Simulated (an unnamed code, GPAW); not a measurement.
# MoS2 (model structure): what the settings do to the optical spectrum, part 2 of 2

Settings are changed, step by step, from a base run on MoS2 (model structure). The cell was made here by substitution or stacking, whether or not such a phase is known. The cell is first relaxed with the unnamed code.

GPAW 26.7.0; DFT, PBE, plane-wave PAW (GPAW data sets), scalar-relativistic, RPA, optical limit.

So far. Step 3 (Ground state): There is a gap, 1.82 eV on this mesh (points off the mesh can give less), so no carriers' term is needed.

### 7. Tetrahedron sum

Tetrahedron integration interpolates energies linearly between mesh points.

File df.py:

```python
from gpaw.response.df import DielectricFunction

df = DielectricFunction('full.gpw', frequencies={'type': 'nonlinear', 'domega0': 0.03, 'omega2': 8},
                        ecut=50,
                        eta=0.1,
                        nbands=46,
                        truncation='2D',
                        integrationmode='tetrahedron integration',
                        txt='df.txt')
for direction in ['x']:
    df.get_polarizability(xc='RPA', direction=direction, filename=f'df_{direction}.csv')
```

Started as:

```bash
$ OMP_NUM_THREADS=1 python df.py
```

Numbers of over 12 decimals in the logs are rounded to 6 here.

Output:

```text
Using integrator: TetrahedronIntegrator
NonLinearFrequencyDescriptor(from 0.000 to 85.358 eV, 526 points)
Nonperiodic BCs:  [False False  True]
Using integrator: TetrahedronIntegrator
NonLinearFrequencyDescriptor(from 0.000 to 85.358 eV, 526 points)
Nonperiodic BCs:  [False False  True]

Calculating chi0 body with:
    Ground state adapter containing:
    Number of spins: 1
    Number of kpoints: 576
    Number of irreducible kpoints: 61
    Number of completely occupied states: 13
    Number of partially occupied states: 13

    Linear response parametrization:
    q_c: [0.0, 0.0, 0.0]
    Number of frequency points: 526
    Planewave cutoff: 50.0
    Number of bands: 46
    Number of planewaves: 125
    Broadening (eta): 0.1

Integrating chi0 body.

Symmetries of q_c:
    Direct symmetries (Uq -> q): 12
    Indirect symmetries (TUq -> q): 12
In total 24 allowed symmetries.

61 groups of equivalent kpoints. 89.409722% reduction.

--- standard output ---
[traceback left out]
ValueError: operands could not be broadcast together with shapes (0,) (3,)
```

The run ended with an error.

The program's message: “ValueError: operands could not be broadcast together with shapes (0,) (3,)”

### 8. Broadening, 0.3 eV

Only the lines' width or shape changes, not the transitions.

Changes to df.py since step 7:

```diff
@@ -4,6 +4,5 @@
                         ecut=50,
-                        eta=0.1,
+                        eta=0.3,
                         nbands=46,
                         truncation='2D',
-                        integrationmode='tetrahedron integration',
                         txt='df.txt')
```

Started as:

```bash
$ OMP_NUM_THREADS=1 python df.py
```

Output:

```text
Using integrator: PointIntegrator
NonLinearFrequencyDescriptor(from 0.000 to 85.358 eV, 526 points)
Nonperiodic BCs:  [False False  True]
Using integrator: PointIntegrator
NonLinearFrequencyDescriptor(from 0.000 to 85.358 eV, 526 points)
Nonperiodic BCs:  [False False  True]

Calculating chi0 body with:
    Ground state adapter containing:
    Number of spins: 1
    Number of kpoints: 576
    Number of irreducible kpoints: 61
    Number of completely occupied states: 13
    Number of partially occupied states: 13

    Linear response parametrization:
    q_c: [0.0, 0.0, 0.0]
[...]
Calculating chi0 optical extensions with:
    Ground state adapter containing:
    Number of spins: 1
    Number of kpoints: 576
    Number of irreducible kpoints: 61
    Number of completely occupied states: 13
    Number of partially occupied states: 13

    Linear response parametrization:
    Number of frequency points: 526
    Planewave cutoff: 50.0
    Number of bands: 46
    Number of planewaves: 125
    Broadening (eta): 0.3
Integrating chi0 head and wings.

Symmetries of q_c:
    Direct symmetries (Uq -> q): 12
    Indirect symmetries (TUq -> q): 12
In total 24 allowed symmetries.

61 groups of equivalent kpoints. 89.409722% reduction.

Integral kind: spectral function wings
```

Numbers from this step:

| Property | Result |
| --- | --- |
| static polarisability along x | 6.096 Å |
| strongest absorbance peak | 2.980 eV |
| peak absorbance | 15.25 % |

The absorbance of the free sheet has structure finer than the step of the table below, so its rows give means over 0.5 eV, whole bins alone (the curve runs from 0 to 17.5 eV). Peaks (eV: height): base run 2.94: 21.3, 4.24: 16.2, 6.23: 13.7, 10.88: 13.3; broadening, 0.3 eV 2.98: 15.2, 10.81: 11.7.

The runs together. Absorbance of the free sheet against photon energy; means over each step:

| photon energy (eV) | base run (%) | broadening, 0.3 eV (%) |
| --- | --- | --- |
| 0.5 | 0.0222 | 0.0645 |
| 1.0 | 0.114 | 0.318 |
| 1.5 | 0.854 | 1.28 |
| 2.0 | 3.32 | 3.69 |
| 2.5 | 9.21 | 8.98 |
| 3.0 | 18.2 | 14.7 |
| 3.5 | 14.2 | 13.8 |
| 4.0 | 14.4 | 13.8 |
| 4.5 | 14.5 | 13.6 |
| 5.0 | 12.8 | 12.5 |
| 5.5 | 10.9 | 11.5 |
| 6.0 | 12.6 | 11.8 |
| 6.5 | 10.6 | 10.6 |
| 7.0 | 8.23 | 8.74 |
| 7.5 | 7.93 | 7.80 |
| 8.0 | 5.22 | 6.29 |
| 8.5 | 4.89 | 5.93 |
| 9.0 | 7.15 | 7.13 |
| 9.5 | 7.71 | 7.92 |
| 10.0 | 8.88 | 9.13 |
| 10.5 | 12.0 | 11.1 |
| 11.0 | 12.3 | 11.4 |
| 11.5 | 10.1 | 10.2 |
| 12.0 | 10.1 | 9.68 |
| 12.5 | 8.39 | 8.70 |
| 13.0 | 8.10 | 8.17 |
| 13.5 | 7.79 | 7.81 |
| 14.0 | 7.28 | 7.31 |
| 14.5 | 6.61 | 6.72 |
| 15.0 | 6.25 | 6.27 |
| 15.5 | 5.52 | 5.72 |
| 16.0 | 5.15 | 5.16 |
| 16.5 | 3.73 | 4.38 |
| 17.0 | 4.34 | 4.53 |

The static polarisability goes from 6.14 to 6.10 Å and the strongest peak goes from 2.92 to 2.98 eV.

### 9. Outcome

```json
{
 "static polarisability along x": "6.14 Å",
 "strongest absorbance peak": "2.92 eV",
 "peak absorbance": "21.3 %"
}
```

**Reading.** The static polarisability changes by under 1 % in “broadening, 0.3 eV”. In the base run the highest peak of the absorbance is 21.3 % of normally incident light, at 2.92 eV (E ∥ x, up to 17 eV). Excitons and phonon-assisted transitions are missing; PBE gaps are as a rule too small, which pulls the onset down and the polarisability up. The sum runs over mesh points, so small or evenly spaced maxima can still be ripples of the mesh. The curves end at 17 eV, about where the summed bands run out. GPAW gives the polarisability directly, with the Coulomb interaction cut off across the sheet. In this version of GPAW the matrix elements of the optical limit are incomplete, which can lower ε − 1 by up to a tenth where first-row anions or d states rule, and shift it by more in d metals. Besides steps told in other documents, this task had 1 step that the program refused or didn't finish; those not told in a step above aren't shown.

[Machine, clock and banner lines and Python warnings are left out of the logs.]

[Logs are printed without paths, hosts, clocks, repeated set-up lines and the standing remarks that a program may print on its own settings, such as how far it seeks lower states.]

[Hosts, paths, dates, database ids (printed as entryN), source tags and the programs' standing remarks are cut or masked in the printed files.]
